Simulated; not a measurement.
## A scaling study of G0W0 on LiLa2HO3 (Immm)

Wanted: scaling of time and memory of G0W0 for LiLa2HO3 (Immm), at one physical accuracy.

Program: an electronic-structure code. Level of theory: G0W0 on LDA, plane waves, PAW. Results are calculated unless marked as measured.

## Step 1: The starting structure

The structure is orthorhombic, space group Immm (No. 71). The conventional cell has a = 3.582 Å, b = 3.798 Å, c = 12.931 Å, α = 90.00°, β = 90.00°, γ = 90.00°. Nearest to Li lie 2 H at 1.79 Å and 4 O at 1.90 to 2.29 Å. Nearest to La lie 7 O at 2.41 to 2.66 Å and 2 H at 2.59 Å. Nearest to H lie 2 Li at 1.79 Å and 4 La at 2.59 Å and 4 O at 2.61 Å. Nearest to O lie 2 Li at 1.90 Å and 4 La at 2.51 Å. Nearest to O lie 1 Li at 2.29 Å and 5 La at 2.41 to 2.66 Å. Farther neighbours and most contacts between anions are not listed.

The cell and positions are those that the Materials Project relaxed with its own functionals (PBE, PBE+U or r2SCAN), kept fixed. Spin-orbit coupling is left out unless a step names it. The default PAW set here is soft_2. Its files were made with PBE.

## Step 2: 7 atoms (1×1×1 cells), 4×4×4 mesh

Now the one-shot GW correction: screening in the RPA, then the self-energy of the levels asked for.

Input file input.yaml:

```yaml
crystal:
  lattice:
    - [-1.790848, 1.899197, 6.465288]
    - [1.790848, -1.899197, 6.465288]
    - [1.790848, 1.899197, -6.465288]
  atoms:
    - { symbol: Li, position: [0.0, 0.0, 0.0] }
    - { symbol: La, position: [0.363446, 0.363446, 0.0] }
    - { symbol: La, position: [0.636554, 0.636554, 0.0] }
    - { symbol: H, position: [0.0, 0.5, 0.5] }
    - { symbol: O, position: [0.5, 0.0, 0.5] }
    - { symbol: O, position: [0.822774, 0.822774, 0.0] }
    - { symbol: O, position: [0.177226, 0.177226, 0.0] }
kpoints:
  mp_grid: { grid: [4, 4, 4] }
hamiltonian:
  xc: lda
scf:
  occupations: { method: fixed }
gw:
  n_empty_bands: 92
  ecut_chi: 60.0
  qp_bands: [v1, c1]
  qp_kpoints: band_edges
  screening: { model: contour_deformation }
```

The run is started by

```console
> dft run input.yaml --threads 16 --pin off --max-ram 36864MiB --backend cpu --events-out ev --progress --plain --runs-dir out
```

Numbers of over 12 decimals in the logs are rounded to 6 here.

What it wrote:

```text
Engine: dft, aarch64-unknown-linux-gnu
Pseudopotentials: kind: paw
Pseudopotential: Li, paw, valence charge 3, recommended cutoff 420 eV (normal), Li.paw
Pseudopotential: La, paw, valence charge 11, recommended cutoff 420 eV (normal), La.paw
Pseudopotential: H, paw, valence charge 1, recommended cutoff 420 eV (normal), H.paw
Pseudopotential: O, paw, valence charge 6, recommended cutoff 420 eV (normal), O.paw
Functional definition: SPW92
  exchange = slater_x
  correlation = pw_c
Crystal: 7 atoms, lattice volume = 87.958 Å³
Basis set: ecut = 420 eV, 1723 PW (Γ)
Bands: 29, of which v1, the nominal top of the filled ones, is band 22 counted from 1 (21 counted from 0)
Symmetry: 8 space group operations
Space group: Immm (ITA 71), of the structure as read, at distance tolerance 4.4e-5 Å
k-points: 18 of 64
Non-local potential: Li, projectors of the file, l = 0: 3, l = 1: 2, l = 2: 1
Non-local potential: La, projectors of the file, l = 0: 3, l = 1: 2, l = 2: 2, l = 3: 3
Non-local potential: H, projectors of the file, l = 0: 2, l = 1: 1
Non-local potential: O, projectors of the file, l = 0: 2, l = 1: 2, l = 2: 1
PAW form: soft (Blöchl's): semilocal exchange-correlation on the pseudo side does not see the compensation charge
PAW frozen core: La, regenerated for the run's functional, and the local potential with it (the file was generated under x = pbe(κ = 0.804, μ = 0.219515), c = pbe(β = 0.066725))
PAW frozen core: O, regenerated for the run's functional, and the local potential with it (the file was generated under x = pbe(κ = 0.804, μ = 0.219515), c = pbe(β = 0.066725))
PAW one-centre angular grid: Li, 110 points (default); XC on 64 Gauss nodes
PAW one-centre angular grid: La, 590 points (default); XC on 64 Gauss nodes
PAW one-centre angular grid: H, 110 points (default); XC on 64 Gauss nodes
PAW one-centre angular grid: O, 110 points (default); XC on 64 Gauss nodes
Initial density: superposition of atomic densities (neutral atoms: chi_scale 0, normalization atom), corrected by the library's trained network
Initial wavefunctions: pseudopotential atomic-orbital guess
Functional: x = slater, c = lda
SCF iter   1: F=—  HF=-14046.385841 eV  |F-HF|=—  |Δ(HF+E_count)|=         —  Δρ=1.70e-2  dr2=2.33e-1  ethr=1.77e-3  ⟨swp⟩=4.2  Hψ=1813  notcnv=0  defer=68
preconditioner: auto → Resta (q_TF=auto, 2.431 Å⁻¹)  ε∞=5.2  [insulator: Δε(μ)=1.607 eV  Ē_g=11.850 eV  n_scr=24 (ndim 8)  ℏωp=24.4 eV  f_vac=0.000  ε∞_Penn≈5.2]
SCF iter   2: F=—  HF=-14046.339612 eV  |F-HF|=—  |Δ(HF+E_count)|=   4.62e-2  Δρ=7.45e-3  dr2=3.10e-2  ethr=5.30e-4  ⟨swp⟩=2.9  Hψ=1080  notcnv=0  defer=77
SCF iter   3: F=—  HF=-14046.332366 eV  |F-HF|=—  |Δ(HF+E_count)|=   7.25e-3  Δρ=2.62e-3  dr2=3.74e-3  ethr=7.05e-5  ⟨swp⟩=2.9  Hψ=786  notcnv=0  defer=88
SCF iter   4: F=—  HF=-14046.331227 eV  |F-HF|=—  |Δ(HF+E_count)|=   1.14e-3  Δρ=7.25e-4  dr2=3.56e-4  ethr=8.51e-6  ⟨swp⟩=2.1  Hψ=915  notcnv=0  defer=90
SCF iter   5: F=—  HF=-14046.331169 eV  |F-HF|=—  |Δ(HF+E_count)|=   5.81e-5  Δρ=2.65e-4  dr2=5.60e-5  ethr=8.10e-7  ⟨swp⟩=2.0  Hψ=809  notcnv=0  defer=71
SCF iter   6: F=—  HF=-14046.331161 eV  |F-HF|=—  |Δ(HF+E_count)|=   7.93e-6  Δρ=5.33e-5  dr2=2.45e-6  ethr=1.27e-7  ⟨swp⟩=2.0  Hψ=679  notcnv=0  defer=53
SCF iter   7: F=-14046.331161 eV  HF=-14046.331161 eV  |F-HF|=6.28e-9  |Δ(HF+E_count)|=   1.54e-8  Δρ=8.86e-6  dr2=8.12e-8  ethr=2.27e-10  ⟨swp⟩=11.4  Hψ=2480  notcnv=0
SCF 1 converged in 7 iterations: F = -14046.331161 eV  dr2 = 8.12e-8
[...]
NSCF: frozen V_eff on 18 k-points
G₀W₀ screening: q 1/18
[... further progress lines ...]
NSCF: frozen V_eff on 1 k-points
NSCF: frozen V_eff on 1 k-points
[...]
SCF converged after 7 iterations
Free energy (F): -14046.331161 eV
Harris-Foulkes:  -14046.331161 eV  (|F-HF|=6.28e-9)
Internal energy: -14046.331161 eV  (E = F + TS)
E sigma→0 (E₀):  -14046.331161 eV
Fermi energy:    10.160522 eV
--- Per-component energies (eV) ---
  E_band       = -76.794471
  E_kinetic    = 942.616387
  E_local      = -1515.264573  (includes V_loc(G=0)·N_el)
  E_nonlocal   = 317.783607
  E_hartree    = 519.835435
  E_xc         = -517.055725
  E_vxc        = -604.308472  (∫ρ·V_xc dr)
  E_paw        = -10948.566449  (= ΣΔE_a)
  E_vpaw       = -257.298804  (= ΣTr[D̂ρ^β])
  E_aug_tail   = 0.006247  (compensation charges beyond the density's cutoff)
  E_ewald      = -2846.622287
  E_core_change = 0.936197  (= ΣΔE_core)
  E_smearing   = -0.000000  (= −TS)
  E_closure    = 0.000000  (closes the sum)
  Σ components = -14046.331161   (vs F -14046.331161, Δ=0.00e0)
--- Band table (eV; the first three rows and the last of 18) ---
  k-point 0: bands = [... 18 lower, 8.2127, 8.6505, 8.6598, 8.8066, 12.0433, 13.3543, 13.6280, 14.0047, ... 3 higher]
  k-point 1: bands = [... 18 lower, 8.4548, 8.7929, 8.8830, 9.0436, 13.3610, 13.4748, 13.8465, 13.8738, ... 3 higher]
  k-point 2: bands = [... 18 lower, 8.4513, 8.7923, 8.8210, 9.3110, 13.6680, 13.7010, 13.9164, 13.9969, ... 3 higher]
  k-point 17: bands = [... 18 lower, 8.5835, 8.5858, 8.6405, 9.4743, 12.0353, 13.0016, 13.5005, 13.9891, ... 3 higher]
--- G₀W₀: contour deformation, 6 samples at zero and on the imaginary axis and 1 off it, 64 q-points, 92 empty bands' worth ---
  eigenvalues of the whole cell's RPA ε∞ on this k-mesh (on a slab, of 1 + 4πα/V) = 5.0653, 5.3262, 5.7227; static W/v taken at q = 0 is 0.190947
  gw.qp_kpoints: band_edges: 18 of 18 stored k-points solved, in 2 passes; an edge of the gap read off the rows below is read off those points alone
  `?` marks the rows in doubt; gw_qp.tsv's column doubts and the gw_qp event give each row's grounds
    ik  band        ε_KS         Σx   Σc(E_QP)       V_xc       Z   E_QP_lin       E_QP  E_QP is
     0    22      8.8066   -23.2119     4.2174   -19.0080  0.7511     8.8200     8.8201  root
     0    23     12.0433   -10.1443    -4.1663   -15.9257  0.7999    13.6945    13.6583  root
     1    22      9.0436   -21.2994     3.7682   -17.3999  0.7573     8.9120     8.9123  root
     1    23     13.3610   -14.5332    -7.1046   -24.8479  0.7553    16.8744    16.5711  root ?
     2    22      9.3110   -25.8054     4.8380   -20.9986  0.7479     9.3422     9.3422  root
     2    23     13.6680   -16.2397    -7.4920   -27.2195  0.7471    17.5583    17.1558  root ?
     3    22      9.2639   -21.0154     3.5662   -17.3320  0.7615     9.1466     9.1469  root
     3    23     12.9397   -12.0154    -5.5846   -20.0266  0.7781    15.4946    15.3662  root ?
     4    22      9.0743   -24.5273     4.4620   -20.0956  0.7512     9.1046     9.1046  root
     4    23     13.6440   -15.1726    -7.2436   -25.7475  0.7536    17.3165    16.9754  root ?
     5    22      9.2784   -22.9822     4.3485   -18.4796  0.7533     9.1240     9.1243  root
     5    23     13.4934   -15.9329    -7.6170   -27.0557  0.7496    17.4006    16.9992  root ?
     6    22      9.3513   -19.8649     3.5114   -16.0603  0.7655     9.0569     9.0581  root
     6    23     12.7835   -11.4933    -5.6387   -19.5509  0.7820    15.3260    15.2023  root ?
     7    22      9.5145   -21.0201     3.4190   -17.5714  0.7636     9.4847     9.4847  root
     7    23     13.7039   -17.5138    -8.6033   -29.8886  0.7334    18.0762    17.4752  root ?
     8    22      9.1694   -20.6056     3.6187   -16.8017  0.7606     8.9837     8.9842  root
     8    23     13.2993   -14.1181    -6.8402   -24.0664  0.7601    16.6710    16.4074  root ?
     9    22     10.1605   -21.1319     3.6074   -17.3395  0.7673     9.9752     9.9756  root
     9    23     13.2410   -14.2765    -6.5975   -23.9577  0.7652    16.5623    16.3247  root ?
    10    22      9.0158   -25.5500     5.0282   -20.4753  0.7420     8.9693     8.9693  root
    10    23     13.5912   -15.6143    -7.1240   -26.0934  0.7530    17.2840    16.9463  root ?
    11    22      9.2135   -21.6516     3.7388   -17.8193  0.7595     9.1199     9.1201  root
    11    23     11.9356    -8.8927    -4.3735   -14.7950  0.8066    13.4940    13.4643  root
[...]
13    23     12.9598   -12.5331    -6.1445   -21.4163  0.7735    15.8665    15.6986  root ?
    14    22     10.1550   -21.1406     3.6168   -17.3367  0.7672     9.9675     9.9679  root
    14    23     13.2484   -14.3561    -6.6160   -24.0686  0.7647    16.5861    16.3447  root ?
    15    22      9.2381   -19.9878     3.4710   -16.2869  0.7634     9.0075     9.0082  root
    15    23     13.2986   -14.2036    -6.8504   -24.1711  0.7595    16.6824    16.4157  root ?
    16    22      9.5171   -21.1061     3.4358   -17.6457  0.7634     9.4924     9.4925  root
    16    23     13.7245   -18.5287    -9.2495   -31.7169  0.7250    18.4048    17.6632  root ?
    17    22      9.4743   -21.0313     3.4590   -17.4743  0.7645     9.3762     9.3764  root
    17    23     12.0353    -9.1817    -4.5224   -15.3321  0.8035    13.7015    13.6633  root
```

Wall time 20 s (16 threads of Arm Neoverse V1, shared host); peak memory 0.95 GiB; 3.8 min of CPU time.

In the SCF lines HF is the Harris–Foulkes energy and dr2 the Hartree energy of the density residual, in eV; the loop may stop once dr2 is under the threshold and the program's other checks hold. Hψ counts applications of the Hamiltonian.

Numbers from this step:

| Property | Result |
| --- | --- |
| bands summed | 114 |
| RPA ε∞ on this mesh (eigenvalues) | 5.065, 5.326, 5.723 |
| plane waves in the screening matrix | 101 |
| q-points in the mesh | 64 |
| G0W0 gap on the mesh | 3.489 eV |
| k of the valence top | 0, -0.5, -0.5 |
| k of the conduction bottom | 0.25, 0.25, -0.25 |
| starting gap on the mesh | 1.775 eV |
| Z at the valence top | 0.7673 |
| Z at the conduction bottom | 0.8066 |
| least direct G0W0 gap on the computed points | 4.287 eV |

The gap on the mesh goes from 1.78 eV to 3.49 eV, a correction of +1.71 eV. Between the two edge states, bare exchange in place of the xc potential would open the gap by 9.69 eV, and correlation takes back 7.98 eV.

## Step 3: No symmetry, 4×4×4 mesh

Changes to input.yaml since step 2:

```diff
@@ -13,2 +13,3 @@
     - { symbol: O, position: [0.177226, 0.177226, 0.0] }
+  symmetry: { detect: false }
 kpoints:
```

What it wrote:

```text
[...]
Crystal: 7 atoms, lattice volume = 87.958 Å³
Basis set: ecut = 420 eV, 1723 PW (Γ)
Bands: 29, of which v1, the nominal top of the filled ones, is band 22 counted from 1 (21 counted from 0)
Symmetry: 1 space group operations
k-points: 36 of 64 (time reversal used)
[...]
33    23     13.6680   -16.2396    -7.4920   -27.2194  0.7471    17.5583    17.1558  root ?
    34    22      9.2381   -19.9878     3.4710   -16.2869  0.7634     9.0075     9.0082  root
    34    23     13.2986   -14.2036    -6.8504   -24.1711  0.7595    16.6824    16.4157  root ?
    35    22      9.4743   -21.0313     3.4590   -17.4743  0.7645     9.3762     9.3764  root
    35    23     12.0353    -9.1816    -4.5224   -15.3320  0.8035    13.7015    13.6633  root
[key lines of the parts left out:]
SCF converged after 7 iterations
Free energy (F): -14046.331161 eV
Fermi energy:    10.160520 eV
```

Elapsed: 68 s, on 16 threads; peak memory 1.5 GiB; 13 min of CPU time.

This step gave:

```
bands summed                                 : 114
RPA ε∞ on this mesh (eigenvalues)            : 5.065, 5.326, 5.723
plane waves in the screening matrix          : 101
G0W0 gap on the mesh                         : 3.489 eV
k of the valence top                         : -0.5, 0, 0
k of the conduction bottom                   : 0.25, 0.25, -0.25
starting gap on the mesh                     : 1.775 eV
least direct G0W0 gap on the computed points : 4.287 eV
```

Against the run with 4×4×4 mesh, 92 empty bands, screening to 60 eV, the gap moves by +0.000 eV.

## Step 4: 1 thread, 4×4×4 mesh

Changes to input.yaml since step 3:

```diff
@@ -13,3 +13,2 @@
     - { symbol: O, position: [0.177226, 0.177226, 0.0] }
-  symmetry: { detect: false }
 kpoints:
```

The run is started by

```console
> dft run input.yaml --threads 1 --pin off --max-ram 36864MiB --backend cpu --events-out ev --progress --plain --runs-dir out
```

What it wrote:

```text
[...]
Crystal: 7 atoms, lattice volume = 87.958 Å³
Basis set: ecut = 420 eV, 1723 PW (Γ)
Bands: 29, of which v1, the nominal top of the filled ones, is band 22 counted from 1 (21 counted from 0)
Symmetry: 8 space group operations
[...]
k-points: 18 of 64
[...]
15    23     13.2986   -14.2036    -6.8504   -24.1711  0.7595    16.6824    16.4157  root ?
    16    22      9.5171   -21.1061     3.4358   -17.6457  0.7634     9.4924     9.4925  root
    16    23     13.7245   -18.5287    -9.2495   -31.7169  0.7250    18.4048    17.6632  root ?
    17    22      9.4743   -21.0313     3.4590   -17.4743  0.7645     9.3762     9.3764  root
    17    23     12.0353    -9.1817    -4.5224   -15.3321  0.8035    13.7015    13.6633  root
[key lines of the parts left out:]
SCF converged after 7 iterations
Free energy (F): -14046.331161 eV
Fermi energy:    10.160522 eV
```

Wall time 2.7 min (1 thread); peak memory 0.44 GiB.

This step gave:

| Item | Value |
| --- | --- |
| bands summed | 114 |
| RPA ε∞ on this mesh (eigenvalues) | 5.065, 5.326, 5.723 |
| plane waves in the screening matrix | 101 |
| G0W0 gap on the mesh | 3.489 eV |
| k of the valence top | 0, -0.5, -0.5 |
| k of the conduction bottom | 0.25, 0.25, -0.25 |
| starting gap on the mesh | 1.775 eV |
| least direct G0W0 gap on the computed points | 4.287 eV |

Against the run with 4×4×4 mesh, 92 empty bands, screening to 60 eV, the gap moves by +0.000 eV.

## Step 5: 2 threads, 4×4×4 mesh

input.yaml is that of step 4.

The run is started by

```console
> dft run input.yaml --threads 2 --pin off --max-ram 36864MiB --backend cpu --events-out ev --progress --plain --runs-dir out
```

What it wrote:

```text
[...]
Crystal: 7 atoms, lattice volume = 87.958 Å³
Basis set: ecut = 420 eV, 1723 PW (Γ)
Bands: 29, of which v1, the nominal top of the filled ones, is band 22 counted from 1 (21 counted from 0)
Symmetry: 8 space group operations
[...]
k-points: 18 of 64
[...]
15    23     13.2986   -14.2036    -6.8504   -24.1711  0.7595    16.6824    16.4157  root ?
    16    22      9.5171   -21.1061     3.4358   -17.6457  0.7634     9.4924     9.4925  root
    16    23     13.7245   -18.5287    -9.2495   -31.7169  0.7250    18.4048    17.6632  root ?
    17    22      9.4743   -21.0313     3.4590   -17.4743  0.7645     9.3762     9.3764  root
    17    23     12.0353    -9.1817    -4.5224   -15.3321  0.8035    13.7015    13.6633  root
[key lines of the parts left out:]
SCF converged after 7 iterations
Free energy (F): -14046.331161 eV
Fermi energy:    10.160522 eV
```

Elapsed: 84 s, on 2 threads; peak memory 0.44 GiB; 2.7 min of CPU time.

(Unchanged from step 4.)

Against the run with 4×4×4 mesh, 92 empty bands, screening to 60 eV, the gap moves by +0.000 eV.

## Step 6: 4 threads, 4×4×4 mesh

input.yaml is that of step 5.

The run is started by

```console
> dft run input.yaml --threads 4 --pin off --max-ram 36864MiB --backend cpu --events-out ev --progress --plain --runs-dir out
```

What it wrote:

```text
[...]
Crystal: 7 atoms, lattice volume = 87.958 Å³
Basis set: ecut = 420 eV, 1723 PW (Γ)
Bands: 29, of which v1, the nominal top of the filled ones, is band 22 counted from 1 (21 counted from 0)
Symmetry: 8 space group operations
[...]
k-points: 18 of 64
[...]
15    23     13.2986   -14.2036    -6.8504   -24.1711  0.7595    16.6824    16.4157  root ?
    16    22      9.5171   -21.1061     3.4358   -17.6457  0.7634     9.4924     9.4925  root
    16    23     13.7245   -18.5287    -9.2495   -31.7169  0.7250    18.4048    17.6632  root ?
    17    22      9.4743   -21.0313     3.4590   -17.4743  0.7645     9.3762     9.3764  root
    17    23     12.0353    -9.1817    -4.5224   -15.3321  0.8035    13.7015    13.6633  root
[key lines of the parts left out:]
SCF converged after 7 iterations
Free energy (F): -14046.331161 eV
Fermi energy:    10.160522 eV
```

The job ended after 46 s (4 threads; peak memory 0.5 GiB).

(Unchanged from step 4.)

Against the run with 4×4×4 mesh, 92 empty bands, screening to 60 eV, the gap moves by +0.000 eV.

## Step 7: 8 threads, 4×4×4 mesh

input.yaml is that of step 6.

The run is started by

```console
> dft run input.yaml --threads 8 --pin off --max-ram 36864MiB --backend cpu --events-out ev --progress --plain --runs-dir out
```

What it wrote:

```text
[...]
Crystal: 7 atoms, lattice volume = 87.958 Å³
Basis set: ecut = 420 eV, 1723 PW (Γ)
Bands: 29, of which v1, the nominal top of the filled ones, is band 22 counted from 1 (21 counted from 0)
Symmetry: 8 space group operations
[...]
k-points: 18 of 64
[...]
15    23     13.2986   -14.2036    -6.8504   -24.1711  0.7595    16.6824    16.4157  root ?
    16    22      9.5171   -21.1061     3.4358   -17.6457  0.7634     9.4924     9.4925  root
    16    23     13.7245   -18.5287    -9.2495   -31.7169  0.7250    18.4048    17.6632  root ?
    17    22      9.4743   -21.0313     3.4590   -17.4743  0.7645     9.3762     9.3764  root
    17    23     12.0353    -9.1817    -4.5224   -15.3321  0.8035    13.7015    13.6633  root
[key lines of the parts left out:]
SCF converged after 7 iterations
Free energy (F): -14046.331161 eV
Fermi energy:    10.160522 eV
```

The job ended after 27 s (8 threads; peak memory 0.64 GiB; 3.1 min of CPU time).

(Unchanged from step 4.)

Against the run with 4×4×4 mesh, 92 empty bands, screening to 60 eV, the gap moves by +0.000 eV.

(Continued in part 2 of 2.)

[Paths, hosts, dates, memory and timing lines, banners, echoed tables and standing remarks are left out of the program output.]

[Logs are printed without paths, hosts, clocks, repeated set-up lines and the standing remarks that a program may print on its own settings, such as how far it seeks lower states.]

[Runs of the session that timed out or met a known fault of the program may be left out.]

[Cells called generated may have been cut or substituted from an entry of the Crystallography Open Database or the Materials Project.]

[Hosts, paths, dates, database ids (printed as entryN), source tags and the programs' standing remarks are cut or masked in the printed files.]
